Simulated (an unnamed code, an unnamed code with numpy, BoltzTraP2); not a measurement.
# KBr: deformation potentials from strained cells

What does a small strain do to the gap and valleys of KBr? The cell was relaxed beforehand at this level; its volume lies 15.1 % under that of the starting entry.

Method: DFT LDA, scalar-relativistic, plane waves, PAW, in the unnamed code.

### Step 1. Set-up

Symmetry: Pm-3m, No. 221, cubic system. Conventional cell: a = 3.830 Å, b = 3.830 Å, c = 3.830 Å, α = 90.00°, β = 90.00°, γ = 90.00°. K has 8 Br at 3.32 Å nearest. Br has 8 K at 3.32 Å nearest. Farther neighbours and most contacts between anions are not listed.

### Step 2. Tighter thresholds

The runs that follow take small differences, which need a base closer to rest than an ordinary relaxation gives.

input.yaml

```yaml
crystal:
  lattice:
    - [3.8300122188, 0.0, 0.0]
    - [0.0, 3.8300122188, 0.0]
    - [0.0, 0.0, 3.8300122188]
  atoms:
    - { symbol: K, position: [0.0, 0.0, 0.0] }
    - { symbol: Br, position: [0.5, 0.5, 0.5] }
kpoints:
  mp_grid: { grid: [6, 6, 6] }
hamiltonian:
  xc: lda
scf:
  occupations: { method: fixed }
output:
  forces: true
  stress: true
  eigenvalues: true
relax:
  adjacent_minimum: "off"
  f_tol: 0.001
  max_steps: 60
  cell: { stress_tol: 0.01 }
```

Launch:

```sh
$ dft run input.yaml --threads 2 --pin off --max-ram 5120MiB --backend cpu --events-out ev --progress --plain --runs-dir out
```

Numbers of over 12 decimals in the logs are rounded to 6 here.

What it wrote:

```text
Engine: dft, x86_64-unknown-linux-gnu
Pseudopotentials: kind: paw
Pseudopotential: K, paw, valence charge 9, recommended cutoff 420 eV (normal), K.paw
Pseudopotential: Br, paw, valence charge 7, recommended cutoff 420 eV (normal), Br.paw
Functional definition: SPW92
  exchange = slater_x
  correlation = pw_c
Crystal: 2 atoms, lattice volume = 56.182 Å³
Basis set: ecut = 420 eV, 1045 PW (Γ)
[...]
--- Relaxed structure (3 steps of the walk, 3 accepted, 1 SCFs on fresh bases) ---
  F+E_penalty+E_count = -4193.57838193 eV   max|allowed force component| = 4.273e-31 eV/Å   (the final SCF, on the basis selected at the relaxed cell)
  cell:  # Å, volume = 56.1114 Å³
    - [3.828397, 0, 0]
    - [0, 3.828397, 0]
    - [0, 0, 3.828397]
  atoms:
    - { symbol: K, position: [0, 0, 0] }
    - { symbol: Br, position: [0.5, 0.5, 0.5] }
[key lines of the parts left out:]
SCF converged after 4 iterations
Free energy (F): -4193.578382 eV
Fermi energy:    3.450943 eV
P = ⅓ Tr σ = -0.0000 GPa (-0.000 kbar)
```

Wall time 1.5 s (2 threads of Intel Xeon Platinum 8488C (Sapphire Rapids), shared host); peak memory 0.35 GiB.

Little changed from the start: no atom moved by 0.005 Å and no cell edge by 0.1 %.

Numbers from this step:

| Property | Result |
| --- | --- |
| free energy | -4193.5784 eV |
| pressure | -2.34e-5 GPa |
| energy per atom | -2096.7892 eV |
| volume per atom | 28.06 Å³ |
| VBM k | 0, -0.5, -0.5 |
| CBM k | 0, 0, 0 |
| gap on the ground-state mesh | 4.029 eV |
| direct gap on the ground-state mesh | 4.352 eV |

### Step 3. Effective masses

The curvature is taken from levels at small steps around each extremum, in 13 directions and at two step lengths.

input.yaml

```yaml
crystal:
  lattice:
    - [3.828396628, 0.0, 0.0]
    - [0.0, 3.828396628, 0.0]
    - [0.0, 0.0, 3.828396628]
  atoms:
    - { symbol: K, position: [0.0, 0.0, 0.0] }
    - { symbol: Br, position: [0.5, 0.5, 0.5] }
kpoints:
  mp_grid: { grid: [6, 6, 6] }
hamiltonian:
  xc: lda
scf:
  occupations: { method: gaussian, width: 0.01 }
  n_extra_bands: 8
output:
  eigenvalues: true
  eigenstates:
    kpoints:
      - [0.0, 0.0, 0.0]
      - [0.004874466, 0.0, 0.0]
      - [0.0, 0.004874466, 0.0]
      - [0.0, 0.0, 0.004874466]
      - [0.003446768, 0.003446768, 0.0]
      - [0.003446768, -0.003446768, 0.0]
      - [0.003446768, 0.0, 0.003446768]
      - [0.003446768, 0.0, -0.003446768]
      [... 204 more points cut here ...]
checkpoint:
  read: start.run
  write: ck
  compress: false
  write_wavefunctions: false
  write_every: 100000
```

What it wrote:

```text
[...]
Crystal: 2 atoms, lattice volume = 56.111 Å³
Basis set: ecut = 420 eV, 1045 PW (Γ)
Bands: 16, of which v1, the nominal top of the filled ones, is band 8 counted from 1 (7 counted from 0)
Symmetry: 48 space group operations
[...]
k-points: 20 of 216
[...]
--- Band table (eV; the first three rows and the last of 20) ---
  k-point 0: bands = [... 4 lower, -8.3054, 3.1283, 3.1283, 3.1283, 7.4800, 8.7733, 8.7733, 13.2420, ... 4 higher]
  k-point 1: bands = [... 4 lower, -8.2610, 2.3832, 3.1237, 3.1237, 8.1928, 9.0132, 9.5545, 13.1614, ... 4 higher]
  k-point 2: bands = [... 4 lower, -8.1591, 1.3158, 3.1127, 3.1127, 9.4359, 9.6845, 11.1019, 13.1788, ... 4 higher]
  k-point 19: bands = [... 4 lower, -8.4969, 1.5076, 1.5076, 1.5076, 10.9263, 10.9263, 10.9263, 13.3131, ... 4 higher]
[key lines of the parts left out:]
SCF converged after 2 iterations
Free energy (F): -4193.578382 eV
Fermi energy:    5.465495 eV
```

It took 2.2 s on 2 threads; peak memory 0.4 GiB; 4.1 s of CPU time.

Numbers from this step:

| Property | Result |
| --- | --- |
| gap | 4.029 eV |
| least direct gap at the extrema | 4.352 eV |

Principal masses from central differences at 0.008 and 0.03 1/Å; none where several bands meet, where no mass tensor could be fitted or where the gap at the point is too small for a parabola. Band extrema:

```tsv
band	point	k1	k2	k3	valleys in the zone	degeneracy	E - E_VBM (eV)	direct gap there (eV)	m1 (m_e)	m2 (m_e)	m3 (m_e)	DOS mass of one valley (m_e)	conductivity mass (m_e)	non-parabolicity (1/eV)
conduction	Γ	0	0	0	1	1	4.029	4.352	0.301	0.301	0.301	0.301	0.301	-
conduction	M	0	-0.5	-0.5	3	1	4.89	4.89	0.486	0.486	0.567	0.512	0.511	-
valence	M	0	-0.5	-0.5	3	1	0	4.89	0.377	2.74	2.74	1.42	0.887	-
valence	Γ	0	0	0	1	3	-0.3227	4.352	-	-	-	-	-	-
```

The refined gap is 4.029 eV, within a few meV of the value on the ground-state mesh.

### Step 4. Strained cell: uniform, +0.5 %

Uniform scaling of the cell gives the volume potentials and the stiffness against it.

The cell differs from the one that the last finished run ended in (a 3.828 → 3.848 Å, b 3.828 → 3.848 Å, c 3.828 → 3.848 Å).

input.yaml

```yaml
crystal:
  lattice:
    - [3.8475386111, 0.0, 0.0]
    - [0.0, 3.8475386111, 0.0]
    - [0.0, 0.0, 3.8475386111]
  atoms:
    - { symbol: K, position: [0.0, 0.0, 0.0] }
    - { symbol: Br, position: [0.5, 0.5, 0.5] }
kpoints:
  mp_grid: { grid: [6, 6, 6] }
hamiltonian:
  xc: lda
scf:
  occupations: { method: gaussian, width: 0.01 }
  n_extra_bands: 6
output:
  forces: true
  stress: true
  eigenvalues: true
  eigenstates:
    kpoints: [[0.0, 0.0, 0.0], [0.0, 0.5, 0.5], [0.5, 0.0, 0.5], [0.5, 0.5, 0.0]]
  write_potential: true
  volumetric_format: npy
```

What it wrote:

```text
[...]
Crystal: 2 atoms, lattice volume = 56.957 Å³
Basis set: ecut = 420 eV, 1141 PW (Γ)
Bands: 14, of which v1, the nominal top of the filled ones, is band 8 counted from 1 (7 counted from 0)
[... 1 set-up line as in the run before ...]
[...]
k-points: 20 of 216
[...]
k-point 0: bands = [... 4 lower, -8.4618, 2.9889, 2.9889, 2.9889, 7.2771, 8.6597, 8.6597, 13.0722, ... 2 higher]
  k-point 1: bands = [... 4 lower, -8.4189, 2.2610, 2.9858, 2.9858, 7.9862, 8.8968, 9.4164, 12.9909, ... 2 higher]
  k-point 2: bands = [... 4 lower, -8.3209, 1.2165, 2.9778, 2.9778, 9.2272, 9.5598, 10.9119, 13.0017, ... 2 higher]
  k-point 19: bands = [... 4 lower, -8.6452, 1.4126, 1.4126, 1.4126, 10.7471, 10.7471, 10.7471, 13.1040, ... 2 higher]
[key lines of the parts left out:]
SCF converged after 6 iterations
Free energy (F): -4193.577447 eV
Fermi energy:    5.291970 eV
P = ⅓ Tr σ = -0.3484 GPa (-3.484 kbar)
```

The job ended after 0.59 s (2 threads; peak memory 0.35 GiB; 1 s of CPU time).

From the run's Fermi level; bands 1 to 8 are filled. Levels at the listed points:

```tsv
k1	k2	k3	band 6 (eV)	band 7 (eV)	band 8 (eV)	band 9 (eV)	band 10 (eV)	band 11 (eV)
0	0	0	-2.303	-2.303	-2.303	1.985	3.368	3.368
0	0.5	0.5	-3.71	-3.71	-1.985	2.91	4.364	5.911
0.5	0	0.5	-3.71	-3.71	-1.985	2.91	4.364	5.911
0.5	0.5	0	-3.71	-3.71	-1.985	2.91	4.364	5.911
```

The pressure is -0.35 GPa.

The run ends at a pressure of -0.35 GPa.

### Step 5. Strained cell: uniform, -0.5 %

The same strain reversed: the difference of the two runs gives the linear term.

The cell differs from the one that the last finished run ended in (a 3.848 → 3.809 Å, b 3.848 → 3.809 Å, c 3.848 → 3.809 Å).

Edit input.yaml of step 4 so:

```diff
@@ -2,5 +2,5 @@
   lattice:
-    - [3.8475386111, 0.0, 0.0]
-    - [0.0, 3.8475386111, 0.0]
-    - [0.0, 0.0, 3.8475386111]
+    - [3.8092546448, 0.0, 0.0]
+    - [0.0, 3.8092546448, 0.0]
+    - [0.0, 0.0, 3.8092546448]
   atoms:
```

What it wrote:

```text
[...]
Crystal: 2 atoms, lattice volume = 55.274 Å³
Basis set: ecut = 420 eV, 1045 PW (Γ)
Bands: 14, of which v1, the nominal top of the filled ones, is band 8 counted from 1 (7 counted from 0)
[... 1 set-up line as in the run before ...]
[...]
k-points: 20 of 216
[...]
k-point 0: bands = [... 4 lower, -8.1466, 3.2709, 3.2709, 3.2709, 7.6883, 8.8889, 8.8889, 13.4143, ... 2 higher]
  k-point 1: bands = [... 4 lower, -8.1007, 2.5084, 3.2649, 3.2649, 8.4039, 9.1316, 9.6961, 13.3348, ... 2 higher]
  k-point 2: bands = [... 4 lower, -7.9944, 1.4176, 3.2508, 3.2508, 9.6486, 9.8112, 11.2960, 13.3590, ... 2 higher]
  k-point 19: bands = [... 4 lower, -8.3466, 1.6046, 1.6046, 1.6046, 11.1093, 11.1093, 11.1093, 13.5263, ... 2 higher]
[key lines of the parts left out:]
SCF converged after 6 iterations
Free energy (F): -4193.577408 eV
Fermi energy:    5.643405 eV
P = ⅓ Tr σ = 0.3771 GPa (3.771 kbar)
```

The job ended after 0.58 s (2 threads; peak memory 0.34 GiB; 1 s of CPU time).

From the run's Fermi level; bands 1 to 8 are filled. Levels at the listed points:

```tsv
k1	k2	k3	band 6 (eV)	band 7 (eV)	band 8 (eV)	band 9 (eV)	band 10 (eV)	band 11 (eV)
0	0	0	-2.373	-2.373	-2.373	2.045	3.245	3.245
0	0.5	0.5	-3.834	-3.834	-2.045	2.838	4.323	5.849
0.5	0	0.5	-3.834	-3.834	-2.045	2.838	4.323	5.849
0.5	0.5	0	-3.834	-3.834	-2.045	2.838	4.323	5.849
```

The pressure is 0.38 GPa.

The run ends at a pressure of 0.38 GPa.

### Step 6. Strained cell: along z, +0.5 %

A stretch along z lowers the symmetry: it can split degenerate edges and shift valleys on the z axis against those on x and y.

The cell differs from the one that the last finished run ended in (a 3.809 → 3.828 Å, b 3.809 → 3.828 Å, c 3.809 → 3.848 Å).

Edit input.yaml of step 5 so:

```diff
@@ -2,5 +2,5 @@
   lattice:
-    - [3.8092546448, 0.0, 0.0]
-    - [0.0, 3.8092546448, 0.0]
-    - [0.0, 0.0, 3.8092546448]
+    - [3.828396628, 0.0, 0.0]
+    - [0.0, 3.828396628, 0.0]
+    - [0.0, 0.0, 3.8475386111]
   atoms:
```

What it wrote:

```text
[...]
Crystal: 2 atoms, lattice volume = 56.392 Å³
Basis set: ecut = 420 eV, 1101 PW (Γ)
Bands: 14, of which v1, the nominal top of the filled ones, is band 8 counted from 1 (7 counted from 0)
Symmetry: 16 space group operations
[...]
k-points: 40 of 216
[...]
k-point 0: bands = [... 4 lower, -8.3567, 3.0580, 3.0935, 3.0935, 7.4115, 8.7237, 8.7473, 13.1727, ... 2 higher]
  k-point 1: bands = [... 4 lower, -8.3138, 2.3282, 3.0884, 3.0884, 8.1287, 8.9841, 9.4813, 13.1017, ... 2 higher]
  k-point 2: bands = [... 4 lower, -8.2095, 1.2804, 3.0764, 3.0764, 9.3704, 9.6455, 11.0065, 13.1329, ... 2 higher]
  k-point 39: bands = [... 4 lower, -8.5405, 1.4715, 1.4715, 1.4846, 10.8541, 10.8724, 10.8724, 13.2174, ... 2 higher]
[key lines of the parts left out:]
SCF converged after 6 iterations
Free energy (F): -4193.578153 eV
Fermi energy:    5.411896 eV
P = ⅓ Tr σ = -0.1188 GPa (-1.188 kbar)
```

Run time: 0.9 s. Hardware: 2 threads; peak memory 0.36 GiB.

From the run's Fermi level; bands 1 to 8 are filled. Levels at the listed points:

```tsv
k1	k2	k3	band 6 (eV)	band 7 (eV)	band 8 (eV)	band 9 (eV)	band 10 (eV)	band 11 (eV)
0	0	0	-2.354	-2.318	-2.318	2	3.312	3.335
0	0.5	0.5	-3.764	-3.747	-2	2.879	4.361	5.896
0.5	0	0.5	-3.764	-3.747	-2	2.879	4.361	5.896
0.5	0.5	0	-3.755	-3.755	-2.028	2.889	4.318	5.854
```

At this level the gap is 4.00 eV on the k-mesh of the self-consistent run, which can miss the band edges.

### Step 7. Strained cell: along z, -0.5 %

The same strain reversed: the difference of the two runs gives the linear term.

The cell differs from the one that the last finished run ended in (c 3.848 → 3.809 Å).

Edit input.yaml of step 6 so:

```diff
@@ -4,3 +4,3 @@
     - [0.0, 3.828396628, 0.0]
-    - [0.0, 0.0, 3.8475386111]
+    - [0.0, 0.0, 3.8092546448]
   atoms:
```

What it wrote:

```text
[...]
Crystal: 2 atoms, lattice volume = 55.831 Å³
Basis set: ecut = 420 eV, 1045 PW (Γ)
Bands: 14, of which v1, the nominal top of the filled ones, is band 8 counted from 1 (7 counted from 0)
[... 1 set-up line as in the run before ...]
[...]
k-points: 40 of 216
[...]
k-point 0: bands = [... 4 lower, -8.2503, 3.1636, 3.1636, 3.1999, 7.5486, 8.7995, 8.8243, 13.2737, ... 2 higher]
  k-point 1: bands = [... 4 lower, -8.2081, 2.4392, 3.1596, 3.1596, 8.2569, 9.0425, 9.6296, 13.2216, ... 2 higher]
  k-point 2: bands = [... 4 lower, -8.1086, 1.3516, 3.1498, 3.1498, 9.5021, 9.7237, 11.1981, 13.2247, ... 2 higher]
  k-point 39: bands = [... 4 lower, -8.4439, 1.5309, 1.5444, 1.5444, 10.9806, 10.9806, 10.9998, 13.3708, ... 2 higher]
[key lines of the parts left out:]
SCF converged after 6 iterations
Free energy (F): -4193.578147 eV
Fermi energy:    5.533937 eV
P = ⅓ Tr σ = 0.1229 GPa (1.229 kbar)
```

It took 0.87 s on 2 threads; peak memory 0.37 GiB.

From the run's Fermi level; bands 1 to 8 are filled. Levels at the listed points:

```tsv
k1	k2	k3	band 6 (eV)	band 7 (eV)	band 8 (eV)	band 9 (eV)	band 10 (eV)	band 11 (eV)
0	0	0	-2.37	-2.37	-2.334	2.015	3.265	3.29
0	0.5	0.5	-3.811	-3.792	-2.043	2.857	4.313	5.837
0.5	0	0.5	-3.811	-3.792	-2.043	2.857	4.313	5.837
0.5	0.5	0	-3.802	-3.802	-2.015	2.847	4.357	5.895
```

The run ends at a pressure of 0.12 GPa.

### Step 8. Strained cell: shear along [111], +0.5 %

A shear along [111] gives the trigonal potential and C44.

The cell differs from the one that the last finished run ended in (c 3.809 → 3.828 Å, α 90.0 → 89.4°, β 90.0 → 89.4°, γ 90.0 → 89.4°).

Edit input.yaml of step 7 so:

```diff
@@ -2,5 +2,5 @@
   lattice:
-    - [3.828396628, 0.0, 0.0]
-    - [0.0, 3.828396628, 0.0]
-    - [0.0, 0.0, 3.8092546448]
+    - [3.828396628, 0.0191419831, 0.0191419831]
+    - [0.0191419831, 3.828396628, 0.0191419831]
+    - [0.0191419831, 0.0191419831, 3.828396628]
   atoms:
```

What it wrote:

```text
[...]
Crystal: 2 atoms, lattice volume = 56.107 Å³
Basis set: ecut = 420 eV, 1075 PW (Γ)
Bands: 14, of which v1, the nominal top of the filled ones, is band 8 counted from 1 (7 counted from 0)
Symmetry: 12 space group operations
[...]
k-points: 32 of 216
[...]
k-point 0: bands = [... 4 lower, -8.3011, 3.1224, 3.1224, 3.1415, 7.4807, 8.7745, 8.7745, 13.2085, ... 2 higher]
  k-point 1: bands = [... 4 lower, -8.2598, 2.3836, 3.1143, 3.1339, 8.1935, 9.0146, 9.5555, 13.1455, ... 2 higher]
  k-point 2: bands = [... 4 lower, -8.1569, 1.3163, 3.0961, 3.1294, 9.4362, 9.6863, 11.1015, 13.1584, ... 2 higher]
  k-point 31: bands = [... 4 lower, -8.4937, 1.4977, 1.5130, 1.5130, 10.8274, 10.9788, 10.9788, 13.2270, ... 2 higher]
[key lines of the parts left out:]
SCF converged after 6 iterations
Free energy (F): -4193.577941 eV
Fermi energy:    5.465855 eV
P = ⅓ Tr σ = 0.0101 GPa (0.101 kbar)
```

Elapsed: 0.76 s, on 2 threads; peak memory 0.35 GiB.

From the run's Fermi level; bands 1 to 8 are filled. Levels at the listed points:

```tsv
k1	k2	k3	band 6 (eV)	band 7 (eV)	band 8 (eV)	band 9 (eV)	band 10 (eV)	band 11 (eV)
0	0	0	-2.344	-2.344	-2.324	2.015	3.309	3.309
0	0.5	0.5	-3.785	-3.757	-2.015	2.876	4.343	5.88
0.5	0	0.5	-3.785	-3.757	-2.015	2.876	4.343	5.88
0.5	0.5	0	-3.785	-3.757	-2.015	2.876	4.343	5.88
```

The run ends at a pressure of 0.01 GPa.

### Step 9. Strained cell: shear along [111], -0.5 %

The same strain reversed: the difference of the two runs gives the linear term.

The cell differs from the one that the last finished run ended in (α 89.4 → 90.6°, β 89.4 → 90.6°, γ 89.4 → 90.6°).

input.yaml, the sections that differ from step 8:

```yaml
crystal:
  lattice:
    - [3.828396628, -0.0191419831, -0.0191419831]
    - [-0.0191419831, 3.828396628, -0.0191419831]
    - [-0.0191419831, -0.0191419831, 3.828396628]
  atoms:
    - { symbol: K, position: [0.0, 0.0, 0.0] }
    - { symbol: Br, position: [0.5, 0.5, 0.5] }
# kpoints, hamiltonian, scf, output: as in step 8
```

What it wrote:

```text
[...]
Crystal: 2 atoms, lattice volume = 56.107 Å³
Basis set: ecut = 420 eV, 1099 PW (Γ)
Bands: 14, of which v1, the nominal top of the filled ones, is band 8 counted from 1 (7 counted from 0)
[... 1 set-up line as in the run before ...]
[...]
k-points: 32 of 216
[...]
k-point 0: bands = [... 4 lower, -8.3026, 3.1169, 3.1348, 3.1348, 7.4806, 8.7745, 8.7745, 13.1823, ... 2 higher]
  k-point 1: bands = [... 4 lower, -8.2598, 2.3837, 3.1147, 3.1336, 8.1934, 9.0146, 9.5555, 13.1463, ... 2 higher]
  k-point 2: bands = [... 4 lower, -8.1568, 1.3163, 3.0962, 3.1294, 9.4361, 9.6864, 11.1015, 13.1277, ... 2 higher]
  k-point 31: bands = [... 4 lower, -8.4896, 1.5031, 1.5031, 1.5177, 10.8763, 10.8763, 11.0325, 13.2704, ... 2 higher]
[key lines of the parts left out:]
SCF converged after 6 iterations
Free energy (F): -4193.577885 eV
Fermi energy:    5.465875 eV
P = ⅓ Tr σ = 0.0107 GPa (0.107 kbar)
```

Run time: 0.76 s. Hardware: 2 threads; peak memory 0.36 GiB.

From the run's Fermi level; bands 1 to 8 are filled. Levels at the listed points:

```tsv
k1	k2	k3	band 6 (eV)	band 7 (eV)	band 8 (eV)	band 9 (eV)	band 10 (eV)	band 11 (eV)
0	0	0	-2.349	-2.331	-2.331	2.015	3.309	3.309
0	0.5	0.5	-3.785	-3.756	-2.015	2.876	4.343	5.878
0.5	0	0.5	-3.785	-3.756	-2.015	2.876	4.343	5.878
0.5	0.5	0	-3.785	-3.756	-2.015	2.876	4.343	5.878
```

The run ends at a pressure of 0.01 GPa.

### Step 10. Deformation potentials

Levels of different cells share no zero. Differences between bands need none; single edges are taken against the potential at the nuclei and a deep semicore band.

This step: DFT LDA, scalar-relativistic, plane waves, PAW (unnamed code with numpy post-processing).

This step gave:

```
bulk modulus                            : 24.2 GPa
conduction volume potential             : -3.19 eV, from the deepest semicore band
valence volume potential                : 0.796 eV, from the deepest semicore band
C11                                     : 53.3 GPa
C12                                     : 9.6 GPa
C44                                     : 8.9 GPa
volume deformation potential of the gap : -3.986 eV, dE_gap/dlnV
pressure coefficient of the gap         : 164.8 meV/GPa
```

Central differences at +-0.005; hydro per unit volume strain; trig: xy = yz = xz; mean over a degenerate set; potential at the nuclei: smooth potential under a Gaussian of 0.2 Å, mean over atoms; neither reference gives absolute potentials. Deformation, by row:

```tsv
strain	band	point	kx (Å⁻¹)	ky (Å⁻¹)	kz (Å⁻¹)	dE/d(strain), from the electrostatic potential at the nuclei (eV)	the same from the deepest semicore band (eV)	lowest branch less the mean (eV)	highest branch less the mean (eV)
hydro	conduction	Γ	0	0	0	-3.928	-3.19	-	-
hydro	valence	M	0	-0.821	-0.821	0.058	0.796	-	-
zz	conduction	Γ	0	0	0	-3.922	-3.189	-	-
zz	valence	M	0	-0.821	-0.821	1.961	2.694	-	-
zz	valence	M	-0.821	-0.821	0	-3.73	-2.997	-	-
trig	conduction	Γ	0	0	0	0.006	0.005	-	-
trig	valence	M	0	-0.821	-0.821	-0.01	-0.01	-	-
```

One per cent more volume, by uniform scaling, moves the gap of 4.03 eV by -40 meV.

### Step 11. Results

```yaml
bulk_modulus: 24.2 GPa
conduction_volume_potential: -3.19 eV, from the deepest semicore band
valence_volume_potential: 0.796 eV, from the deepest semicore band
c11: 53.3 GPa
c12: 9.6 GPa
c44: 8.9 GPa
volume_deformation_potential_of_the_gap: -3.986 eV, dE_gap/dlnV
pressure_coefficient_of_the_gap: 164.8 meV/GPa
```

In words: The gap changes by -3.99 eV per unit of uniform volume strain, and by 165 meV per GPa of hydrostatic pressure. Uniform shrinking of the cell opens the gap. Differences between bands need no reference. Shifts of a single edge depend on the reference, and neither one used here is absolute. Spin–orbit coupling is left out, which can shift and split bands of the heavier elements.

[Launcher and loader lines and one remark on files are left out of these logs.]

[Logs are printed without paths, hosts, clocks, repeated set-up lines and the standing remarks that a program may print on its own settings, such as how far it seeks lower states.]

[Hosts, paths, dates, database ids (printed as entryN), source tags and the programs' standing remarks are cut or masked in the printed files.]
